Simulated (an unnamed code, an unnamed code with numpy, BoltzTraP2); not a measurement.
# Carriers in K2Te, part 2 of 3

Wanted: the gap, valleys, effective masses and constant-relaxation-time transport of K2Te.

unnamed code; DFT LDA, scalar-relativistic, plane waves, PAW.

So far, gap on the ground-state mesh (eV): step 2 (a first look on a coarse mesh) 1.96; step 3 (relaxing the structure) 2.14; step 5 (tighter thresholds) 2.15; step 6 (bands over the whole zone) 2.14; step 9 (curvature at the band edges) 2.14.

The database entry behind the starting cell differs from later determinations by our own check (0.1 to 0.3 % short, probably kX units), so it need not match the best structure at ambient conditions.

## Step 10: Boltzmann transport at constant relaxation time

Boltzmann transport with one relaxation time: doping only moves the chemical potential, and τ drops out of the Seebeck and Hall coefficients.

This step: DFT LDA, scalar-relativistic, plane waves, PAW (unnamed code with numpy post-processing).

Numbers from this step:

```
hole density-of-states mass at 300 K     : 46.4 m_e, all valleys
electron density-of-states mass at 300 K : 0.283 m_e, all valleys; rough where light
gap used                                 : 2.145 eV
```

Rigid bands, constant relaxation time; rows that the mesh does not resolve are left out; x, y and z agree. Transport, by row, the first 40 of 47 rows:

```
T (K)  doping (cm^-3, + holes)  mu - E_VBM (eV)  S x (uV/K)  sigma/tau x (1/(Ω m s))  kappa_e/tau x (W/(m K s))  S² sigma/tau x (W/(m K² s))  R_H, B along z (cm³/C)  Lorenz number (1e-8 V²/K²)  conductivity mass (m_e)  minority/majority carriers  mean S with tau ~ 1/DOS (uV/K)
  300                 -1.00e21            3.026       -23.7                  5.41e19                    4.13e14                      3.03e10                 -0.0064                        2.55                    0.521                    1.20e-50                            57.1
  300                 -3.00e20            2.643       -20.8                  2.23e19                    1.61e14                       9.67e9                 -0.0208                        2.41                    0.379                    1.10e-43                              -9
  300                 -1.00e20            2.401       -41.2                  8.54e18                    6.04e13                      1.45e10                 -0.0625                        2.36                     0.33                    3.70e-39                             -20
  300                 -3.00e19            2.261       -85.3                  2.77e18                    1.82e13                      2.01e10                  -0.208                        2.19                    0.305                    2.80e-36                           -54.2
  300                 -1.00e19            2.193      -151.1                  9.51e17                    5.76e12                      2.17e10                  -0.624                        2.02                    0.296                    1.20e-34                          -108.7
  300                 -3.00e18            2.146      -241.3                  2.89e17                    1.66e12                      1.68e10                   -2.08                        1.92                    0.293                    2.40e-33                          -194.1
  300                 -1.00e18            2.113      -331.6                  9.68e16                    5.45e11                      1.06e10                   -6.25                        1.88                    0.291                    2.50e-32                          -282.7
  300                 -1.00e17            2.051      -528.1                  9.70e15                    5.40e10                       2.70e9                   -62.5                        1.86                    0.291                    2.80e-30                          -478.2
  300                  1.00e17           0.2916        1132                  1.55e14                     6.85e8                       1.99e8                     277                        1.47                     18.2                    2.80e-30                               -
  300                  1.00e18           0.2321       933.6                  1.55e15                     6.85e9                       1.35e9                    27.7                        1.47                     18.2                    2.80e-32                            1017
  300                  3.00e18           0.2037       838.9                  4.65e15                    2.06e10                       3.27e9                    9.23                        1.47                     18.2                    3.10e-33                           922.1
  300                  1.00e19           0.1726       735.2                  1.55e16                    6.85e10                       8.38e9                    2.77                        1.47                     18.2                    2.80e-34                           818.3
  300                  3.00e19           0.1441       640.5                  4.65e16                    2.06e11                      1.91e10                   0.924                        1.47                     18.2                    3.10e-35                           723.7
  300                  1.00e20           0.1129       536.7                  1.55e17                    6.87e11                      4.47e10                   0.278                        1.48                     18.2                    2.80e-36                           619.9
  300                  3.00e20           0.0841       442.1                  4.65e17                    2.07e12                      9.08e10                  0.0931                        1.48                     18.2                    3.00e-37                           525.1
  300                  1.00e21           0.0517       338.4                  1.55e18                    6.99e12                      1.77e11                  0.0285                         1.5                     18.2                    2.60e-38                           420.8
  600                 -1.00e21            3.002       -42.8                  5.31e19                    8.55e14                      9.73e10                 -0.0065                        2.68                    0.531                    7.50e-25                            59.8
  600                 -3.00e20            2.636       -42.1                  2.21e19                    3.13e14                      3.91e10                 -0.0209                        2.36                    0.383                    2.90e-21                           -16.5
  600                 -1.00e20            2.392       -80.2                  8.40e18                    1.11e14                      5.40e10                 -0.0626                         2.2                    0.336                    1.00e-18                           -43.2
  600                 -3.00e19            2.241      -149.3                  2.69e18                    3.24e13                      5.99e10                  -0.208                        2.01                    0.314                    6.10e-17                            -104
  600                 -1.00e19            2.155      -230.8                  9.18e17                    1.05e13                      4.89e10                  -0.625                         1.9                    0.307                    9.70e-16                          -180.4
  600                 -3.00e18            2.082      -329.4                  2.78e17                    3.09e12                      3.02e10                   -2.08                        1.86                    0.304                    1.30e-14                          -276.7
  600                 -1.00e18            2.022      -422.6                  9.28e16                    1.03e12                      1.66e10                   -6.25                        1.84                    0.303                    1.30e-13                          -369.1
  600                 -1.00e17            1.902      -620.3                  9.30e15                    1.02e11                       3.58e9                   -62.5                        1.84                    0.303                    1.30e-11                          -566.5
  600                  1.00e17           0.6058        1166                  1.82e14                     1.25e9                       2.47e8                     228                        1.14                     15.5                    1.30e-11                               -
  600                  1.00e18           0.4867       967.3                  1.82e15                    1.25e10                       1.70e9                    22.8                        1.14                     15.5                    1.30e-13                            1038
  600                  3.00e18           0.4299       872.7                  5.46e15                    3.74e10                       4.15e9                    7.59                        1.14                     15.5                    1.50e-14                           943.6
  600                  1.00e19           0.3676       768.9                  1.82e16                    1.25e11                      1.08e10                    2.28                        1.14                     15.5                    1.30e-15                           839.9
  600                  3.00e19           0.3108       674.2                  5.46e16                    3.74e11                      2.48e10                   0.759                        1.14                     15.5                    1.50e-16                           745.1
  600                  1.00e20           0.2483       570.4                  1.82e17                    1.25e12                      5.92e10                   0.228                        1.14                     15.5                    1.30e-17                           641.3
  600                  3.00e20            0.191       475.5                  5.47e17                    3.76e12                      1.24e11                  0.0757                        1.15                     15.5                    1.40e-18                           546.2
  600                  1.00e21           0.1268       370.9                  1.83e18                    1.27e13                      2.52e11                  0.0226                        1.15                     15.4                    1.20e-19                           440.9
  900                 -3.00e20            2.623       -64.9                  2.16e19                    4.61e14                      9.12e10                  -0.021                        2.37                    0.391                    1.00e-13                             -23
  900                 -1.00e20            2.375      -114.4                  8.19e18                    1.55e14                      1.07e11                 -0.0628                         2.1                    0.344                    7.60e-12                           -67.2
  900                 -3.00e19            2.208      -195.4                  2.60e18                    4.53e13                      9.93e10                  -0.209                        1.94                    0.325                    2.20e-10                          -142.7
  900                 -1.00e19            2.099      -282.3                  8.84e17                    1.49e13                      7.04e10                  -0.627                        1.87                    0.319                     2.60e-9                          -226.9
  900                 -3.00e18            1.997      -383.1                  2.67e17                    4.42e12                      3.92e10                   -2.09                        1.84                    0.317                     3.30e-8                          -326.7
  900                 -1.00e18             1.91      -476.9                  8.92e16                    1.47e12                      2.03e10                   -6.27                        1.83                    0.316                     3.00e-7                          -420.1
  900                 -1.00e17             1.73        -675                  8.92e15                    1.47e11                       4.07e9                   -62.7                        1.83                    0.316                     3.10e-5                            -618
  900                  1.00e17           0.9245        1166                  2.00e14                     3.46e9                       2.73e8                     158                        1.92                     14.1                     3.10e-5                               -
```

Mean of the diagonal. The Seebeck coefficient by p-type doping:

```
p-type doping (cm^-3)  300 K (μV/K)  600 K (μV/K)  900 K (μV/K)
               1.0e17          1132          1166          1166
               1.0e18           934           967           972
               3.0e18           839           873           877
               1.0e19           735           769           773
               3.0e19           640           674           679
               1.0e20           537           570           575
               3.0e20           442           476           480
               1.0e21           338           371           375
```

The density of states has structure finer than the step of the table below, so its rows give means over 0.1 eV, whole bins alone (the curve runs from -1.5 to 3.64 eV). Peaks (eV: height): -0.72: 9.88, -0.02: 54.8.

Density of states against energy, zero at the valence-band maximum; means over each step:

```
energy (eV)  density of states (states/eV/cell)
       -1.0                                   0
       -0.9                               0.497
       -0.8                                3.28
       -0.7                                8.70
       -0.6                                5.27
       -0.5                                1.61
       -0.4                                2.61
       -0.3                                3.46
       -0.2                                4.86
       -0.1                                11.3
        0.0                                18.5
        0.1                                   0
        0.2                                   0
        0.3                                   0
        0.4                                   0
        0.5                                   0
        0.6                                   0
        0.7                                   0
        0.8                                   0
        0.9                                   0
        1.0                                   0
        1.1                                   0
        1.2                                   0
        1.3                                   0
        1.4                                   0
        1.5                                   0
        1.6                                   0
        1.7                                   0
        1.8                                   0
        1.9                                   0
        2.0                                   0
        2.1                              9.0e-4
        2.2                              0.0300
        2.3                              0.0538
        2.4                              0.0778
        2.5                              0.0986
        2.6                               0.119
        2.7                               0.145
        2.8                               0.168
        2.9                               0.192
        3.0                               0.473
        3.1                                1.01
        3.2                                1.48
        3.3                                2.17
        3.4                                2.40
        3.5                                2.50
```

Settings: bands on 12×12×12 points, 491 star functions (5 a point), sums on 77×77×77; no shift of the gap.

The thermal density-of-states mass of electrons, 0.28 mₑ, agrees with 0.28 mₑ from the curvature and the valley count.

## Step 11: The same bands in BoltzTraP2

BoltzTraP2 reads the same dense bands, as an independent check.

This step: DFT LDA, scalar-relativistic, plane waves, PAW; rigid bands, constant relaxation time (BoltzTraP2 26.3.1).

Started as:

```console
> btp2 -vv -n 2 interpolate -m 5 -e -0.11 -E 0.11 boltztrap.boltztrap
> btp2 -vv -n 2 integrate interpolation.bt2 250:800:250
```

Run time: 2.9 s. Hardware: 2 threads of Intel Xeon 6975P-C (Granite Rapids), shared host; peak memory 0.54 GiB; 3.1 s of CPU time.

(Continued in part 3 of 3.)

[Launcher and loader lines and one remark on files are left out of these logs.]

[Logs are printed without paths, hosts, clocks, repeated set-up lines and the standing remarks that a program may print on its own settings, such as how far it seeks lower states.]

[Hosts, paths, dates, database ids (printed as entryN), source tags and the programs' standing remarks are cut or masked in the printed files.]
